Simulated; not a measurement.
**V_Cl in AcClO (P4/nmm): charge-transition levels and formation energies**

Aim: at which Fermi levels does V_Cl in AcClO (P4/nmm) change its charge? The model is a cell of 48 host atoms with 1 Cl taken out.

Method: place-levels on PBEsol runs: charge-transition levels and formation energies with image-charge correction and potential alignment at the atomic sites; PAW set dft+soft_1.

This is a report of a sequence of runs, with most program output left out.

## Step 1: The starting structure

The cell holds 47 atoms: 16 Ac, 15 Cl and 16 O. Its edges and angles: a = 8.418 Å, b = 8.418 Å, c = 14.076 Å, α = 90.0°, β = 90.0°, γ = 90.0°. It derives from AcClO (space group P4/nmm). Nearest the centre at fractional (0.250, 0.500, 0.316): Ac14 at 3.18 Å, Ac1 at 3.26 Å, Ac13 at 3.26 Å, Ac24 at 3.26 Å, Ac36 at 3.26 Å, O22 at 3.34 Å, O12 at 3.34 Å, O23 at 3.34 Å.

Structure file:

```xyz
47
Lattice="8.4178 0.0000 0.0000 0.0000 8.4178 0.0000 0.0000 0.0000 14.0759" Properties=species:S:1:pos:R:3 pbc="T T T"
Ac    0.0000    2.1044    5.7742
Ac    2.1044    0.0000    1.2638
Cl    2.1044    0.0000    4.4442
Cl    0.0000    2.1044    2.5938
O     0.0000    0.0000    0.0000
O     2.1044    2.1044    0.0000
Ac    0.0000    2.1044   12.8121
Ac    2.1044    0.0000    8.3017
Cl    2.1044    0.0000   11.4822
Cl    0.0000    2.1044    9.6317
O     0.0000    0.0000    7.0380
O     2.1044    2.1044    7.0380
Ac    0.0000    6.3133    5.7742
Ac    2.1044    4.2089    1.2638
Cl    0.0000    6.3133    2.5938
O     0.0000    4.2089    0.0000
O     2.1044    6.3133    0.0000
Ac    0.0000    6.3133   12.8121
Ac    2.1044    4.2089    8.3017
Cl    2.1044    4.2089   11.4822
Cl    0.0000    6.3133    9.6317
O     0.0000    4.2089    7.0380
O     2.1044    6.3133    7.0380
Ac    4.2089    2.1044    5.7742
Ac    6.3133    0.0000    1.2638
Cl    6.3133    0.0000    4.4442
Cl    4.2089    2.1044    2.5938
O     4.2089    0.0000    0.0000
O     6.3133    2.1044    0.0000
Ac    4.2089    2.1044   12.8121
Ac    6.3133    0.0000    8.3017
Cl    6.3133    0.0000   11.4822
Cl    4.2089    2.1044    9.6317
O     4.2089    0.0000    7.0380
O     6.3133    2.1044    7.0380
Ac    4.2089    6.3133    5.7742
Ac    6.3133    4.2089    1.2638
Cl    6.3133    4.2089    4.4442
Cl    4.2089    6.3133    2.5938
O     4.2089    4.2089    0.0000
O     6.3133    6.3133    0.0000
Ac    4.2089    6.3133   12.8121
Ac    6.3133    4.2089    8.3017
Cl    6.3133    4.2089   11.4822
Cl    4.2089    6.3133    9.6317
O     4.2089    4.2089    7.0380
O     6.3133    6.3133    7.0380
```

Known beforehand: the electronic dielectric constant, (4.22, 4.22, 4.09), and the static one, (15.22, 15.22, 10.58), from a response run on this crystal (DFPT, PBEsol) at that run's own cell.

The cell's shortest repeat is 8.4 Å.

## Step 2: Charge states

A transition level is the Fermi level at which two charge states cost the same, so each charge needs its own total energy, at its own relaxed structure.

Each atom starts 0.05 Å or so off its site in a random direction: a symmetric start keeps its symmetry, and would miss off-centre moves and Jahn–Teller distortions. Forces are taken at one point at (¼, ¼, ¼). The cell holds 1 electron more than the neutral one, with a uniform background that keeps it neutral on the whole.

One of the inputs; charge, spin and start change from state to state.

Input file qm1.relax/input.yaml:

```yaml
crystal:
  lattice:
    - [4.20889852, 0.0, 0.0]
    - [0.0, 4.20889852, 0.0]
    - [0.0, 0.0, 7.03795424]
  atoms:
    - { symbol: Ac, position: [0.0, 0.5, 0.820434] }
    - { symbol: Ac, position: [0.5, 0.0, 0.179566] }
    - { symbol: Cl, position: [0.5, 0.0, 0.631462] }
    - { symbol: Cl, position: [0.0, 0.5, 0.368538] }
    - { symbol: O, position: [0.0, 0.0, 0.0] }
    - { symbol: O, position: [0.5, 0.5, 0.0] }
  supercell: [2, 2, 2]
  defects: [{ vacancy: 14 }]
total_charge: -1
basis:
  ecutwfc: 420
  xc_grid: 2
hamiltonian:
  xc: pbesol
  pseudopotentials:
    kind: paw
    paw: { Cl: "soft_1/Cl.paw", O: "soft_1/O.paw" }
    xc_functional: pbe
kpoints:
  mp_grid: { grid: [1, 1, 1], shift: [0.25, 0.25, 0.25] }
scf:
  occupations: { method: fixed }
  max_iter: 80
output:
  forces: true
  charged_corrections:
    epsilon: [4.22, 4.22, 4.09]
    static_epsilon: [15.22, 15.22, 10.58]
    defect_position: [0.25, 0.5, 0.315731]
relax:
  f_tol: 0.02
  max_steps: 60
  random_displacement: { amplitude: 0.05, seed: 9570 }
checkpoint:
  write: "../qm1.relax.run"
  compress: false
  write_wavefunctions: true
  write_every: 100000
```

Run with:

```console
dft run input.yaml --threads 4 --pin off --max-ram 17899MiB --backend cpu --events-out ev --progress --plain --runs-dir out
```

The run of this state that the levels use, under PBEsol:

Input file qm1.semi/input.yaml:

```yaml
crystal:
  checkpoint: "../qm1.relax.run"
  host: checkpoint
total_charge: -1
basis:
  ecutwfc: 420
  xc_grid: 2
hamiltonian:
  xc: pbesol
  pseudopotentials:
    kind: paw
    paw: { Cl: "soft_1/Cl.paw", O: "soft_1/O.paw" }
    xc_functional: pbe
kpoints:
  mp_grid: { grid: [1, 1, 1], shift: [0.25, 0.25, 0.25] }
scf:
  occupations: { method: fixed }
  max_iter: 80
output:
  forces: true
  charged_corrections:
    epsilon: [4.22, 4.22, 4.09]
    static_epsilon: [15.22, 15.22, 10.58]
    defect_position: [0.25, 0.5, 0.315731]
  eigenvalues: true
  eigenstates: { localisation: true }
  populations: true
checkpoint:
  read: "../qm1.relax.run"
  write: "../qm1.semi.run"
  compress: false
  write_wavefunctions: false
  write_every: 100000
```

Relaxations under PBEsol at one point at (¼, ¼, ¼); times on 4 threads of Arm Neoverse V1, shared host:

```
charge  moment (μB)  occupations    outcome  steps  largest displacement against the far atoms (Å)     time
    −1            0        fixed  converged      7                                            0.10  2.5 min
     0            1        fixed  converged      5                                            0.04  3.7 min
    +1            0        fixed  converged      6                                            0.19  2.3 min
```

Single points under PBEsol at one point at (¼, ¼, ¼); times on 4 threads of Arm Neoverse V1, shared host:

| charge | moment (μB) | occupations | outcome | time |
| --- | --- | --- | --- | --- |
| −1 | 0 | fixed | converged | 23 s |
| 0 | 1 | fixed | converged | 77 s |
| +1 | 0 | fixed | converged | 34 s |

Distances (Å) from the ideal centre to the nearest atoms after relaxation with PBEsol:

```csv
charge,moment (μB),1.,2.,3.,4.,5.,6.
−1,0,Ac 3.08,Ac 3.19,Ac 3.20,Ac 3.20,Ac 3.21,O 3.36
0,1,Ac 3.16,Ac 3.25,Ac 3.26,Ac 3.26,Ac 3.26,O 3.33
+1,0,O 3.28,O 3.28,Ac 3.28,O 3.28,O 3.28,Cl 3.32
```

## Step 3: Placing the levels, PBEsol

A charged cell interacts with its images and the background, and its potential has another zero than the host's. place-levels removes the first by a point-charge model, screened by the static dielectric constant since the ions have relaxed around the charge, and the second by comparing potentials at atoms far from the defect.

The host is a run of the defect-free crystal in the same cutoffs, grids and k-points, so that basis and sampling errors cancel in part in the differences. The host is run in a cell of 6 atoms on a matching mesh. Its band edges are searched through the zone by a band path, so the gap is smaller than, or equal to, that on the mesh. Chemical potentials are energies per atom of Cl (Cl2 molecule), run with the same functional and cutoff.

Input file levels.semi.yaml:

```yaml
host:
  run: host.semi.run
states: [qm1.semi.run, q0_M1.semi.run, qp1.semi.run]
geometry_from:
  qm1.semi.run: qm1.relax.run
  q0_M1.semi.run: q0_M1.relax.run
  qp1.semi.run: qp1.relax.run
  host.semi.run: host.relax.run
chemical_potentials:
  Cl:
    energy: -1060.712045
    dataset: "<sha256 of the dataset>"
```

Run with:

```console
dft place-levels levels.semi.yaml -- --threads 4 --pin off --max-ram 17899MiB
```

It took 0.19 s on 4 threads of Arm Neoverse V1, shared host.

Levels between the charges placed, in eV above the valence top:

|  | gap (eV) | (+1/0) | (0/−1) |
| --- | --- | --- | --- |
| PBEsol | 4.17 | 3.45 | 4.28 |

Corrections by state:

```csv
charge,moment (μB),image terms and alignment (eV),band filling (eV),ε used,"over the lowest of its charge, as the program ranks them, band filling apart (eV)"
+1,0.0,-0.115,-,"principal values (10.58, 15.22, 15.22)",0.000
0,1.0,0.000,-,-,0.000
−1,0.0,0.368,-0.034,"principal values (10.58, 15.22, 15.22)",0.000
```

From the program's caveats on the states, each cut to its opening words:

- charge +1, −1: how wide its charge is, is not read beside other atoms or cores, and a band state would take no correction
- charge +1: its displacements don't fall off away from the defect: farther atoms stand 0.033 Å off the host's places
- charge 0 (1 μB): flagged: stability check not made
- charge −1: a band-filling correction moves a carrier to the host's band edge, which changes its energy by -0.034 eV
- charge −1: the far atoms show a dipole or second moment of the defect's charge, for which the correction takes or leaves out 0.055 eV: further moments aren't read, and [...]
- charge −1: its displacements don't fall off away from the defect: farther atoms stand 0.029 Å off the host's places

Chemical potentials of the elements' reference phases, run alike. Formation energy by charge state (elemental references; gap 4.17 eV):

```csv
charge,at valence top (eV),at conduction bottom (eV),correction included (eV)
+1,0.99,5.16,-0.12
0,4.44,4.44,0.00
−1,8.72,4.55,0.33
```

```tsv
Fermi level (eV)	lowest formation energy (eV)
0.00	0.99
0.38	1.37
0.76	1.75
1.14	2.13
1.52	2.51
1.89	2.88
2.28	3.27
2.66	3.65
3.03	4.02
3.41	4.40
3.79	4.44
4.17	4.44
```

Transition levels lie at 3.45 eV (+1/0) above the valence top.

## Step 4: What a wrong or other choice does

A choice is tested by changing it alone.

levels.semi.try.yaml is levels.semi.yaml with these lines changed:

```diff
+epsilon: 500.0
+static_epsilon: 500.0
```

Run with:

```console
dft place-levels levels.semi.try.yaml -- --threads 4 --pin off --max-ram 17899MiB
```

It took 0.18 s on 4 threads of Arm Neoverse V1, shared host.

The change: a very large dielectric constant, which removes the point-charge term and changes the alignment.

Levels in eV above the valence top; the changed ones are not the defect's:

```
           gap (eV)  (+1/0)  (0/−1)
  changed      4.17    3.51    4.20
as set up      4.17    3.45    4.28
```

The largest shift is 0.09 eV, band-filling terms included.

## Step 5: Levels against the band edges, HSE06

Exact exchange opens the gap and lessens the self-interaction that spreads bound carriers; this run is a single point, since a relaxation would cost many times more.

qm1.hyb/input.yaml, as its differences from qm1.semi/input.yaml of step 2:

```diff
@@ -8,3 +8,3 @@
 hamiltonian:
-  xc: pbesol
+  xc: hse06
   pseudopotentials:
@@ -12,3 +12,2 @@
     paw: { Cl: "soft_1/Cl.paw", O: "soft_1/O.paw" }
-    xc_functional: pbe
 kpoints:
@@ -29,3 +28,3 @@
   read: "../qm1.relax.run"
-  write: "../qm1.semi.run"
+  write: "../qm1.hyb.run"
   compress: false
```

The job ended after 18 min (4 threads; peak memory 7.5 GiB).

Input file levels.hyb.yaml:

```yaml
host:
  run: host.hyb.run
  levels_from: { run: edges.hyb.run }
states: [qm1.hyb.run, q0_M1.hyb.run, qp1.hyb.run]
geometry_from:
  qm1.hyb.run: qm1.relax.run
  q0_M1.hyb.run: q0_M1.relax.run
  qp1.hyb.run: qp1.relax.run
  host.hyb.run: host.relax.run
chemical_potentials:
  Cl:
    energy: -1080.061847
    dataset: "<sha256 of the dataset>"
```

Run with:

```console
dft place-levels levels.hyb.yaml -- --threads 4 --pin off --max-ram 17899MiB
```

Wall time 0.19 s (4 threads).

The program refused the input before any cycle.

The program's message: “Error: host: (host) mesh that the exchange of the run that gives the edges (the host's, or that of levels_from where one is named) is summed over does not fold onto the defect's, so that its edges are …”

## Step 6: Results

| Quantity | Value |
| --- | --- |
| gap of the host | 4.17 eV (PBEsol) |
| level (plus 1/0) | 3.45 eV above the valence top |
| level (0/minus 1) | 4.28 eV above the valence top, past the conduction bottom (4.32 eV above the valence top without the band-filling term) |
| lowest of the charges placed, just above the valence top (0.02 eV) | +1 |
| lowest of the charges placed, just below the conduction bottom (0.02 eV) | 0 |
| lowest formation energy at mid-gap of the charges run, elemental references | 3.08 eV |

Of the charges placed (−1, 0 and +1), the lowest changes at 3.45 eV (+1/0) above the valence top, in a gap of 4.17 eV. Charges above +1 were not placed, so these runs say nothing of levels that involve them. States placed: +1 at 0 μB; 0 at 1 μB; −1 at 0 μB. Other spin states or structures, where not listed, weren't placed. The program finds carriers beyond a band edge of the host and adds a band-filling term at charge −1 (-0.03 eV); steps to such a charge show no bound level, and a defect level inside a band would be read the same way. Charge −1 ran without spin polarisation alone, with filled and empty levels under 1 eV apart; a triplet, if lower, would move its levels. Limits: one k-point off the zone centre stands for the whole zone; the images are only 8.4 Å apart; PBEsol makes the gap too small and tends to spread out bound carriers; where a gas molecule sets a chemical potential or the host's formation energy, its binding is uncorrected; spin–orbit coupling, which can matter with heavy atoms, is left out.

[Logs are printed without paths, hosts, clocks, repeated set-up lines and the standing remarks that a program may print on its own settings, such as how far it seeks lower states.]

[Hosts, paths, dates, database ids (printed as entryN), source tags and the programs' standing remarks are cut or masked in the printed files.]

[Where a table of states has a column of steps, it counts the stored structures, which are thinned; the runs took as many ionic steps or more.]

[A defect's name tells the site on which it was built; relaxed atoms can leave that site.]

[For some hosts the program warned that the k-mesh of the response run may be too coarse for force constants and the static dielectric constant; such warnings are not shown here.]
